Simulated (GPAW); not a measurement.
## VRu: what the settings do to the optical spectrum

How far do the settings move the optical read-outs of VRu?

Calculated with GPAW 26.7.0; DFT, PBE, plane-wave PAW (GPAW data sets), scalar-relativistic, RPA, optical limit.

This is a report of a sequence of runs, with most program output left out.

## (1) Starting point

It takes space group P4/mmm (No. 123, tetragonal). Conventional cell: a = 2.944 Å, b = 2.944 Å, c = 3.126 Å, α = 90.00°, β = 90.00°, γ = 90.00°. Nearest to Ru lie 8 V at 2.60 Å. Nearest to V lie 8 Ru at 2.60 Å. Farther neighbours are not listed.

## (2) Ground state

First the ground state: is it a metal or has it a gap?

This step: DFT, PBE, plane-wave PAW (GPAW data sets), scalar-relativistic, ground state (GPAW 26.7.0).

The input, gs.py:

```python
from ase import Atoms
from ase.dft.bandgap import bandgap
from gpaw import GPAW, PW, FermiDirac

atoms = Atoms(['Ru', 'V'],
              cell=[[2.944000000000, 0.000000000000, 0.000000000000],
                    [0.000000000000, 2.944000000000, 0.000000000000],
                    [0.000000000000, 0.000000000000, 3.126000000000]],
              scaled_positions=[[0.000000000000, 0.000000000000, 0.000000000000],
                                [0.500000000000, 0.500000000000, 0.500000000000]],
              pbc=[True, True, True])
atoms.set_initial_magnetic_moments([1.0, 2.0])
atoms.calc = GPAW(mode=PW(450), xc='PBE', kpts={'size': (8, 8, 7), 'gamma': True},
                  occupations=FermiDirac(0.05), maxiter=150, txt='gs.txt')
print('energy (eV)', atoms.get_potential_energy())
print('Fermi level (eV)', atoms.calc.get_fermi_level())
print('valence electrons', atoms.calc.get_number_of_electrons())
print('gap (eV)', bandgap(atoms.calc, output=None)[0])
print('direct gap (eV)', bandgap(atoms.calc, direct=True, output=None)[0])
print('moments', atoms.get_magnetic_moments().round(3).tolist())
atoms.calc.write('gs.gpw')
```

On the command line:

```sh
$ OMP_NUM_THREADS=1 python gs.py
```

Wall time 48 s (1 thread of Arm Neoverse V1, shared host); peak memory 0.16 GiB.

Read-outs, printed or worked out from the files:

| Property | Result |
| --- | --- |
| energy | -18.35 eV |
| Fermi energy | 12.07 eV |
| electrons | 29 |
| site moments | 0.005, 0.332 μB |

There are states at the Fermi level within the smearing, so the occupations stay smeared and the carriers get a Drude term.

## (3) Bands for the response

The response needs many more empty bands than the density does.

This step: DFT, PBE, plane-wave PAW (GPAW data sets), scalar-relativistic, bands at fixed density (GPAW 26.7.0).

The input, nscf.py:

```python
from ase.dft.bandgap import bandgap
from gpaw import GPAW, FermiDirac

calc = GPAW('gs.gpw').fixed_density(kpts={'size': (14, 14, 14), 'gamma': True}, nbands=37, convergence={'bands': 31},
                                    occupations=FermiDirac(0.05), txt='nscf.txt')
print('gap (eV)', bandgap(calc, output=None)[0])
print('direct gap (eV)', bandgap(calc, direct=True, output=None)[0])
print('top band over the Fermi level (eV)', min(calc.get_eigenvalues(kpt=k)[30] for k in range(len(calc.get_ibz_k_points()))) - calc.get_fermi_level())
calc.write('full.gpw', mode='all')
```

On the command line:

```sh
$ OMP_NUM_THREADS=1 python nscf.py
```

Run time: 3.1 min. Hardware: 1 thread; peak memory 0.4 GiB.

## (4) Dielectric function, RPA

Local fields let the induced charge screen the field inside the cell, which as a rule lowers ε, most along directions where the density is uneven.

This step: DFT, PBE, plane-wave PAW (GPAW data sets), scalar-relativistic, RPA, optical limit (GPAW 26.7.0).

The input, df.py:

```python
from gpaw.response.df import DielectricFunction

df = DielectricFunction('full.gpw', frequencies={'type': 'nonlinear', 'domega0': 0.03, 'omega2': 8},
                        ecut=50,
                        eta=0.1,
                        nbands=31,
                        rate=0.1,
                        txt='df.txt')
for direction in ['x', 'z']:
    df.get_dielectric_function(xc='RPA', direction=direction, filename=f'df_{direction}.csv')
```

On the command line:

```sh
$ OMP_NUM_THREADS=1 python df.py
```

It took 47 s on 1 thread; peak memory 0.28 GiB.

The Im ε has structure finer than the step of the table below, so its rows give means over 0.5 eV, whole bins alone (the curve runs from 0.305 to 15.0 eV). Peaks (eV: height): E ∥ x 1.84: 39.2; E ∥ z 1.84: 41.4.

Sum at mesh points, not converged in k. Im ε against photon energy; means over each step:

| photon energy (eV) | E ∥ x | E ∥ z |
| --- | --- | --- |
| 1.0 | 35.1 | 32.1 |
| 1.5 | 33.8 | 34.7 |
| 2.0 | 35.3 | 40.0 |
| 2.5 | 29.7 | 33.2 |
| 3.0 | 26.5 | 27.2 |
| 3.5 | 20.5 | 21.3 |
| 4.0 | 14.6 | 14.3 |
| 4.5 | 12.6 | 12.5 |
| 5.0 | 8.01 | 9.03 |
| 5.5 | 6.79 | 6.83 |
| 6.0 | 4.95 | 4.82 |
| 6.5 | 3.93 | 4.15 |
| 7.0 | 3.25 | 3.02 |
| 7.5 | 2.26 | 2.27 |
| 8.0 | 1.50 | 1.59 |
| 8.5 | 1.53 | 1.15 |
| 9.0 | 1.09 | 1.19 |
| 9.5 | 0.966 | 1.20 |
| 10.0 | 1.21 | 1.08 |
| 10.5 | 1.44 | 1.42 |
| 11.0 | 1.40 | 1.58 |
| 11.5 | 1.73 | 1.88 |
| 12.0 | 1.82 | 1.40 |
| 12.5 | 1.82 | 1.63 |
| 13.0 | 1.94 | 1.70 |
| 13.5 | 1.79 | 1.65 |
| 14.0 | 1.87 | 1.78 |
| 14.5 | 1.78 | 1.86 |

## (5) Fewer bands

Against step 4, at the same geometry, the band count changes.

How many empty bands does the window need?

Changes to df.py since step 4:

```diff
@@ -5,6 +5,6 @@
                         eta=0.1,
-                        nbands=31,
+                        nbands=20,
                         rate=0.1,
                         txt='df.txt')
-for direction in ['x', 'z']:
+for direction in ['x']:
     df.get_dielectric_function(xc='RPA', direction=direction, filename=f'df_{direction}.csv')
```

On the command line:

```sh
$ OMP_NUM_THREADS=1 python df.py
```

Elapsed: 31 s, on 1 thread; peak memory 0.28 GiB.

The runs together. Im ε against photon energy; read off at these points:

| photon energy (eV) | base run | fewer bands |
| --- | --- | --- |
| 0.50 | 80.0 | 80.0 |
| 1.00 | 33.8 | 33.8 |
| 1.50 | 34.3 | 34.2 |
| 1.84 | 39.2 | 39.2 |
| 2.00 | 36.1 | 36.1 |
| 2.50 | 29.2 | 29.1 |
| 3.00 | 26.8 | 26.7 |
| 3.50 | 20.8 | 20.8 |
| 4.00 | 14.2 | 14.3 |
| 4.50 | 13.0 | 13.2 |
| 5.00 | 7.65 | 7.79 |
| 5.50 | 6.95 | 7.06 |
| 6.00 | 4.88 | 4.92 |
| 6.50 | 3.90 | 3.94 |
| 7.00 | 3.16 | 3.18 |
| 7.50 | 2.29 | 2.32 |
| 8.00 | 1.44 | 1.46 |
| 8.50 | 1.59 | 1.60 |
| 9.00 | 1.08 | 0.991 |
| 9.50 | 0.975 | 0.701 |
| 10.00 | 1.28 | 0.760 |
| 10.50 | 1.47 | 0.524 |
| 11.00 | 1.40 | 0.294 |
| 11.50 | 1.74 | 0.168 |
| 12.00 | 1.83 | 0.232 |
| 12.50 | 1.82 | 0.120 |
| 13.00 | 2.02 | - |
| 13.50 | 1.77 | - |
| 14.00 | 1.91 | - |
| 14.50 | 1.76 | - |

The Im ε (base run) has a distinct peak at 1.84 eV. 

## (6) Another setting tried

In this try the input is made faulty on purpose, to show what that does.

Changes to df.py since step 5:

```diff
@@ -5,3 +5,3 @@
                         eta=0.1,
-                        nbands=20,
+                        nbands=16,
                         rate=0.1,
```

On the command line:

```sh
$ OMP_NUM_THREADS=1 python df.py
```

The job ended after 26 s (1 thread; peak memory 0.28 GiB).

The run finished. A setting was moved off its sound value on purpose, so it serves as a test and not as the result.

The fault put into the input: too few bands in the response.

The cure is to go back to the base run's input.

The Im ε has structure finer than the step of the table below, so its rows give means over 0.5 eV, whole bins alone (the curve runs from 0.305 to 15.0 eV). Peaks (eV: height): sound run 1.84: 39.2; this run 1.80: 23.4.

The runs together. Im ε against photon energy; means over each step:

| photon energy (eV) | sound run | this run |
| --- | --- | --- |
| 1.0 | 35.1 | 22.8 |
| 1.5 | 33.8 | 21.0 |
| 2.0 | 35.3 | 20.2 |
| 2.5 | 29.7 | 13.8 |
| 3.0 | 26.5 | 8.07 |
| 3.5 | 20.5 | 5.42 |
| 4.0 | 14.6 | 4.34 |
| 4.5 | 12.6 | 4.14 |
| 5.0 | 8.01 | 2.45 |
| 5.5 | 6.79 | 1.20 |
| 6.0 | 4.95 | 0.615 |
| 6.5 | 3.93 | 0.351 |
| 7.0 | 3.25 | 0.160 |
| 7.5 | 2.26 | 0.104 |
| 8.0 | 1.50 | 0.0745 |
| 8.5 | 1.53 | 0.0493 |
| 9.0 | 1.09 | 0.0367 |
| 9.5 | 0.966 | 0.0299 |
| 10.0 | 1.21 | 0.0249 |
| 10.5 | 1.44 | 0.0211 |
| 11.0 | 1.40 | 0.0180 |
| 11.5 | 1.73 | 0.0156 |
| 12.0 | 1.82 | 0.0135 |
| 12.5 | 1.82 | 0.0119 |
| 13.0 | 1.94 | 0.0105 |
| 13.5 | 1.79 | 0.00929 |
| 14.0 | 1.87 | 0.00829 |
| 14.5 | 1.78 | 0.00743 |

## (7) Carrier damping, 0.4 eV

The carriers' scattering rate is a typed number in the Drude term.

Changes to df.py since step 6:

```diff
@@ -5,4 +5,4 @@
                         eta=0.1,
-                        nbands=16,
-                        rate=0.1,
+                        nbands=31,
+                        rate=0.4,
                         txt='df.txt')
```

On the command line:

```sh
$ OMP_NUM_THREADS=1 python df.py
```

It took 46 s on 1 thread; peak memory 0.28 GiB.

The runs together. Table of Im ε by photon energy; read off at these points:

| photon energy (eV) | base run | carrier damping, 0.4 eV |
| --- | --- | --- |
| 0.50 | 80.0 | - |
| 1.00 | 33.8 | - |
| 1.50 | 34.3 | 38.3 |
| 1.84 | 39.2 | 41.6 |
| 2.00 | 36.1 | 37.9 |
| 2.50 | 29.2 | 30.2 |
| 3.00 | 26.8 | 27.4 |
| 3.50 | 20.8 | 21.2 |
| 4.00 | 14.2 | 14.5 |
| 4.50 | 13.0 | 13.2 |
| 5.00 | 7.65 | 7.78 |
| 5.50 | 6.95 | 7.05 |
| 6.00 | 4.88 | 4.96 |
| 6.50 | 3.90 | 3.96 |
| 7.00 | 3.16 | 3.21 |
| 7.50 | 2.29 | 2.33 |
| 8.00 | 1.44 | 1.47 |
| 8.50 | 1.59 | 1.62 |
| 9.00 | 1.08 | 1.10 |
| 9.50 | 0.975 | 0.994 |
| 10.00 | 1.28 | 1.30 |
| 10.50 | 1.47 | 1.48 |
| 11.00 | 1.40 | 1.41 |
| 11.50 | 1.74 | 1.75 |
| 12.00 | 1.83 | 1.84 |
| 12.50 | 1.82 | 1.83 |
| 13.00 | 2.02 | 2.03 |
| 13.50 | 1.77 | 1.78 |
| 14.00 | 1.91 | 1.92 |
| 14.50 | 1.76 | 1.77 |

The Im ε (base run) has a distinct peak at 1.84 eV. 

## (8) Coarser mesh, 10×10×8

A change of the response mesh tests the sum over the zone.

This step: DFT, PBE, plane-wave PAW (GPAW data sets), scalar-relativistic, bands at fixed density (GPAW 26.7.0).

Changes to nscf.py since step 3:

```diff
@@ -3,3 +3,3 @@
 
-calc = GPAW('gs.gpw').fixed_density(kpts={'size': (14, 14, 14), 'gamma': True}, nbands=37, convergence={'bands': 31},
+calc = GPAW('gs.gpw').fixed_density(kpts={'size': (10, 10, 8), 'gamma': True}, nbands=37, convergence={'bands': 31},
                                     occupations=FermiDirac(0.05), txt='nscf.txt')
```

On the command line:

```sh
$ OMP_NUM_THREADS=1 python nscf.py
```

Elapsed: 69 s, on 1 thread; peak memory 0.24 GiB.

## (9) Dielectric function on the coarser mesh, 10×10×8

This step: DFT, PBE, plane-wave PAW (GPAW data sets), scalar-relativistic, RPA, optical limit (GPAW 26.7.0).

Changes to df.py since step 7:

```diff
@@ -6,3 +6,3 @@
                         nbands=31,
-                        rate=0.4,
+                        rate=0.1,
                         txt='df.txt')
```

On the command line:

```sh
$ OMP_NUM_THREADS=1 python df.py
```

The job ended after 18 s (1 thread; peak memory 0.25 GiB).

The sum runs over mesh points 0.25 Å⁻¹ apart with no interpolation, so peaks are partly noise of the mesh, and the Drude plasma energy, a sum over the Fermi surface, isn't converged.

The Im ε has structure finer than the step of the table below, so its rows give means over 0.5 eV, whole bins alone (the curve runs from 0.305 to 15.0 eV). Peaks (eV: height): base run 1.84: 39.2; dielectric function on the coarser mesh, 10×10×8 1.35: 38.8, 1.80: 41.9.

The runs together. Table of Im ε by photon energy; means over each step:

| photon energy (eV) | base run | dielectric function on the coarser mesh, 10×10×8 |
| --- | --- | --- |
| 1.0 | 35.1 | 30.9 |
| 1.5 | 33.8 | 35.7 |
| 2.0 | 35.3 | 35.9 |
| 2.5 | 29.7 | 30.3 |
| 3.0 | 26.5 | 26.3 |
| 3.5 | 20.5 | 20.1 |
| 4.0 | 14.6 | 15.1 |
| 4.5 | 12.6 | 12.8 |
| 5.0 | 8.01 | 7.40 |
| 5.5 | 6.79 | 6.81 |
| 6.0 | 4.95 | 5.07 |
| 6.5 | 3.93 | 4.08 |
| 7.0 | 3.25 | 2.87 |
| 7.5 | 2.26 | 2.72 |
| 8.0 | 1.50 | 1.62 |
| 8.5 | 1.53 | 1.11 |
| 9.0 | 1.09 | 0.975 |
| 9.5 | 0.966 | 1.12 |
| 10.0 | 1.21 | 1.37 |
| 10.5 | 1.44 | 1.28 |
| 11.0 | 1.40 | 1.71 |
| 11.5 | 1.73 | 1.48 |
| 12.0 | 1.82 | 1.46 |
| 12.5 | 1.82 | 2.13 |
| 13.0 | 1.94 | 2.29 |
| 13.5 | 1.79 | 1.65 |
| 14.0 | 1.87 | 1.55 |
| 14.5 | 1.78 | 1.90 |

## (10) What came out

The carriers' damping of 0.1 eV is typed, not computed; it shapes the response at the lowest energies. The magnetic state comes from one start and need not be the lowest. In this version of GPAW the matrix elements of the optical limit are incomplete, which can lower ε − 1 by up to a tenth where first-row anions or d states rule, and shift it by more in d metals. GPAW's carrier term has the form −ωp²/(ω + i·rate)², which damps like twice the rate and fails at low energy, so the curves leave the lowest energies out. In the base run the sum runs over mesh points 0.15 Å⁻¹ apart with no interpolation, so peaks are partly noise of the mesh, and the Drude plasma energy, a sum over the Fermi surface, isn't converged.

[Machine, clock and banner lines and Python warnings are left out of the logs.]

[Logs are printed without paths, hosts, clocks, repeated set-up lines and the standing remarks that a program may print on its own settings, such as how far it seeks lower states.]

[Hosts, paths, dates, database ids (printed as entryN), source tags and the programs' standing remarks are cut or masked in the printed files.]
